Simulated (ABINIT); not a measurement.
# Beyond one shot: BeS (F-43m), part 3 of 3

How far does self-consistency move the gap of BeS (F-43m)?

ABINIT 10.8.3; PBE and many-body steps on it, plane waves. Known limits of the many-body steps: not at the basis limit; coarse k mesh.

So far. Step 11 (Self-consistent COHSEX, cycle 3): Against the cycle before, the gap moves by +0.066 eV.

The database entry behind the starting cell differs from later determinations by our own check (0.1 to 0.3 % short, probably kX units), so it need not match the best structure at ambient conditions.

## (12) Screening, 4×4×4 mesh, 26 bands, screening to 108.8 eV

This step: RPA screening on PBE, plane waves, norm-conserving pseudopotentials.

run.abi

```
acell 3*1.0 Angstrom
rprim 
  0.000000000000 2.425000000000 2.425000000000
  2.425000000000 -0.000000000000 2.425000000000
  2.425000000000 2.425000000000 -0.000000000000
ntypat 2
znucl 4 16
natom 2
typat 1 2
xred 
  0.000000000000 0.000000000000 0.000000000000
  0.250000000000 0.250000000000 0.250000000000
pp_dirpath "pseudos"
pseudos "Be.upf, S.upf"
ecut 38
ngkpt 4 4 4
nshiftk 1
shiftk 0 0 0
kptopt 1
chksymbreak 0
istwfk *1
occopt 1
irdwfk 1
optdriver 3
nband 26
ecuteps 4
inclvkb 2
awtr 1
symchi 1
gwcalctyp 27
nfreqre 1
nfreqim 0
mbpt_sciss 2.812 eV
nqptdm 1
qptdm 
  0 0 0
indata_prefix "in"
outdata_prefix "out"
tmpdata_prefix "tmp"
```

Launch:

```
$ OMP_NUM_THREADS=1 mpirun -n 4 abinit run.abi > log
```

Numbers of over 12 decimals in the logs are rounded to 6 here.

Log:

```text
.Version 10.8.3 of ABINIT. v10.8.2 released Aug 2026.

 Symmetries : space group F-4 3 m (#216); Bravais cF (face-center cubic)
[... echo of the input left out ...]
== DATASET  1 ==================================================================
-   mpi_nproc: 4, omp_nthreads: 1 (-1 if OMP is not activated)

--- !DatasetInfo
iteration_state: {dtset: 1, }
dimensions: {natom: 2, nkpt: 8, mband: 26, nsppol: 1, nspinor: 1, nspden: 1, mpw: 2180, }
cutoff_energies: {ecut:  38.0, pawecutdg:  -1.0, }
[...]
[... chi0 elements left out ...]
 For q-point:  0.000010 0.000020 0.000030
  dielectric constant =   4.5044
  dielectric constant without local fields =   5.0562

  Average fulfillment of the sum rule on Im[epsilon] for q-point    1 :     53.10  [%]
[... wings left out ...]
== END DATASET(S) ==============================================================
================================================================================

 -outvars: echo values of variables after computation  --------
           etotal      0.0000000000E+00
            nband          26
             nkpt           8
          spgroup         216
 [... the other variables as echoed above ...]

 Calculation completed.
```

Run time: 2 s. Hardware: 4 MPI ranks of Arm Neoverse V1, shared host; peak memory 0.1 GiB.

Numbers from this step:

- ε∞ with local fields, on this mesh, along the program's q direction: 4.504
- the same without local fields: 5.056
- plasma frequency: 21.99 eV
- plane waves in the screening matrix: 65

This screening uses the functional's bands under a rigid shift, the mean opening of the cycle before.

## (13) Screening, 4×4×4 mesh, 26 bands, screening to 108.8 eV

This step: RPA screening on PBE from quasiparticle energies and orbitals, plane waves, norm-conserving pseudopotentials.

Edit run.abi of step 12 so:

```diff
@@ -32,6 +32,12 @@
 nfreqim 0
-mbpt_sciss 2.812 eV
-nqptdm 1
+irdqps 1
+nqptdm 7
 qptdm 
-  0 0 0
+  0.2500000000 0.0000000000 0.0000000000
+  0.5000000000 0.0000000000 0.0000000000
+  0.2500000000 0.2500000000 0.0000000000
+  0.5000000000 0.2500000000 0.0000000000
+  -0.2500000000 0.2500000000 0.0000000000
+  0.5000000000 0.5000000000 0.0000000000
+  -0.2500000000 0.5000000000 0.2500000000
 indata_prefix "in"
```

mrgscr.stdin

```
2
merged
q0_SCR
out_SCR
1
```

Launch:

```
$ OMP_NUM_THREADS=1 mpirun -n 4 abinit run.abi > log; mrgscr < mrgscr.stdin
```

Log:

```text
.Version 10.8.3 of ABINIT. v10.8.2 released Aug 2026.

 Symmetries : space group F-4 3 m (#216); Bravais cF (face-center cubic)
[... echo of the input left out ...]
== DATASET  1 ==================================================================
-   mpi_nproc: 4, omp_nthreads: 1 (-1 if OMP is not activated)

--- !DatasetInfo
iteration_state: {dtset: 1, }
dimensions: {natom: 2, nkpt: 8, mband: 26, nsppol: 1, nspinor: 1, nspden: 1, mpw: 2180, }
cutoff_energies: {ecut:  38.0, pawecutdg:  -1.0, }
[...]
q-point number  1        q = ( 0.250000, 0.000000, 0.000000) [r.l.u.]
--------------------------------------------------------------------------------
[... chi0 elements left out ...]
  Average fulfillment of the sum rule on Im[epsilon] for q-point    2 :     85.08  [%]

--------------------------------------------------------------------------------
  q-point number  2        q = ( 0.500000, 0.000000, 0.000000) [r.l.u.]
--------------------------------------------------------------------------------
[... chi0 elements left out ...]
  Average fulfillment of the sum rule on Im[epsilon] for q-point    3 :     73.47  [%]

 [... 5 further q-points ...]
```

Wall time 2.9 s (4 MPI ranks); peak memory 0.09 GiB.

This step gave:

```
plasma frequency                    : 21.99 eV
plane waves in the screening matrix : 65
```

This screening reads the quasiparticle levels of the cycle before.

## (14) Self-consistent COHSEX, cycle 4

This step: self-consistent COHSEX on PBE, plane waves, norm-conserving pseudopotentials.

Edit run.abi of step 13 so:

```diff
@@ -23,14 +23,10 @@
 irdwfk 1
-optdriver 3
+optdriver 4
 nband 26
-ecuteps 4
-inclvkb 2
-awtr 1
-symchi 1
 gwcalctyp 27
-nfreqre 1
-nfreqim 0
-irdqps 1
-nqptdm 7
-qptdm 
+ecutsigx 38
+symsigma 0
+nkptgw 8
+kptgw 
+  0.0000000000 0.0000000000 0.0000000000
   0.2500000000 0.0000000000 0.0000000000
@@ -42,2 +38,14 @@
   -0.2500000000 0.5000000000 0.2500000000
+bdgw 
+  1 11
+  1 11
+  1 11
+  1 11
+  1 11
+  1 11
+  1 11
+  1 11
+ecuteps 4
+irdscr 1
+irdqps 1
 indata_prefix "in"
```

Launch:

```
$ OMP_NUM_THREADS=1 mpirun -n 4 abinit run.abi > log
```

Log:

```text
.Version 10.8.3 of ABINIT. v10.8.2 released Aug 2026.

 Symmetries : space group F-4 3 m (#216); Bravais cF (face-center cubic)
[... echo of the input left out ...]
== DATASET  1 ==================================================================
-   mpi_nproc: 4, omp_nthreads: 1 (-1 if OMP is not activated)

--- !DatasetInfo
iteration_state: {dtset: 1, }
dimensions: {natom: 2, nkpt: 8, mband: 26, nsppol: 1, nspinor: 1, nspden: 1, mpw: 2180, }
cutoff_energies: {ecut:  38.0, pawecutdg:  -1.0, }
[...]
.  kptgw no:  3; Maximum DeltaE = (  -0.022   0.000) for band index:  1
[...]
.  kptgw no:  7; Maximum DeltaE = (  -0.022  -0.000) for band index:  1
.  kptgw no:  8; Maximum DeltaE = (  -0.022  -0.000) for band index:  1

== END DATASET(S) ==============================================================
================================================================================

 -outvars: echo values of variables after computation  --------
           etotal      0.0000000000E+00
            nband          26
             nkpt           8
          spgroup         216
 [... the other variables as echoed above ...]

 Calculation completed.
```

Run time: 11 s. Hardware: 4 MPI ranks; peak memory 0.67 GiB; 45 s of CPU time.

This step gave:

```yaml
quasiparticle_gap_on_the_mesh: 5.485 eV
gap_of_the_density_functional_on_the_mesh: 3.114 eV
k_of_the_valence_top: 0, 0, 0
k_of_the_conduction_bottom: 0.5, 0.5, 0
least_direct_quasiparticle_gap_on_the_computed_points: 8.464 eV
```

Against the cycle before, the gap moves by +0.009 eV.

## (15) The runs together

Times are wall times on 4 MPI ranks of Arm Neoverse V1, shared host, good to a factor of about two. A run's time includes the screening step that it read.

```tsv
run	mesh	bands	screening cutoff (eV)	DFT gap (eV)	gap on the mesh (eV)	direct (eV)	ε∞ used	time
G0W0	4×4×4	26	108.8	3.114	4.377	7.239	5.74	5.4 s
self-consistent COHSEX, cycle 1	4×4×4	26	108.8	3.114	5.082	7.994	5.74	14 s
self-consistent COHSEX, cycle 2	4×4×4	26	108.8	3.114	5.410	8.385	4.66	16 s
self-consistent COHSEX, cycle 3	4×4×4	26	108.8	3.114	5.476	8.453	4.53	16 s
self-consistent COHSEX, cycle 4	4×4×4	26	108.8	3.114	5.485	8.464	4.50	16 s
```

## (16) Results

```json
{"G0W0": "4.377 eV", "self-consistent COHSEX, cycle 1": "5.082 eV", "self-consistent COHSEX, cycle 2": "5.410 eV", "self-consistent COHSEX, cycle 3": "5.476 eV", "self-consistent COHSEX, cycle 4": "5.485 eV", "known limits": "not at the basis limit; coarse k mesh"}
```

What this shows: Only the bands that the input lists are updated; the others, empty or deep, keep the functional's energies or take a rigid shift. Self-consistent COHSEX ends at 5.49 eV, +1.11 eV from G0W0, after 4 cycles that took 60 s beside the first screening; the last moved the gap by 0.009 eV. Bands and cutoff are finite, so the gap is not at the basis limit. The miss can reach some tenths of an eV and take either sign; the mesh is an error of its own. The 4×4×4 mesh is coarse for this cell, which bears on the long-range parts of exchange and screening. In the updated screening the q = 0 part is built from Kohn-Sham bands under a rigid shift, the other q from the quasiparticle levels.

[Paths, hosts, dates, memory and timing lines, banners, echoed tables and standing remarks are left out of the program output.]

[Logs are printed without paths, hosts, clocks, repeated set-up lines and the standing remarks that a program may print on its own settings, such as how far it seeks lower states.]

[Runs of the session that timed out or met a known fault of the program may be left out.]

[Hosts, paths, dates, database ids (printed as entryN), source tags and the programs' standing remarks are cut or masked in the printed files.]

[G0W0 gaps are taken among the corrected bands and points alone; a level outside them can change the order at an edge.]

[Where the unnamed code stands beside ABINIT at settings called matched, ABINIT's density can come from a denser mesh and the files from another edition; pairs whose starting gaps differed by over 0.03 eV were left out, so agreement reads better than it is.]
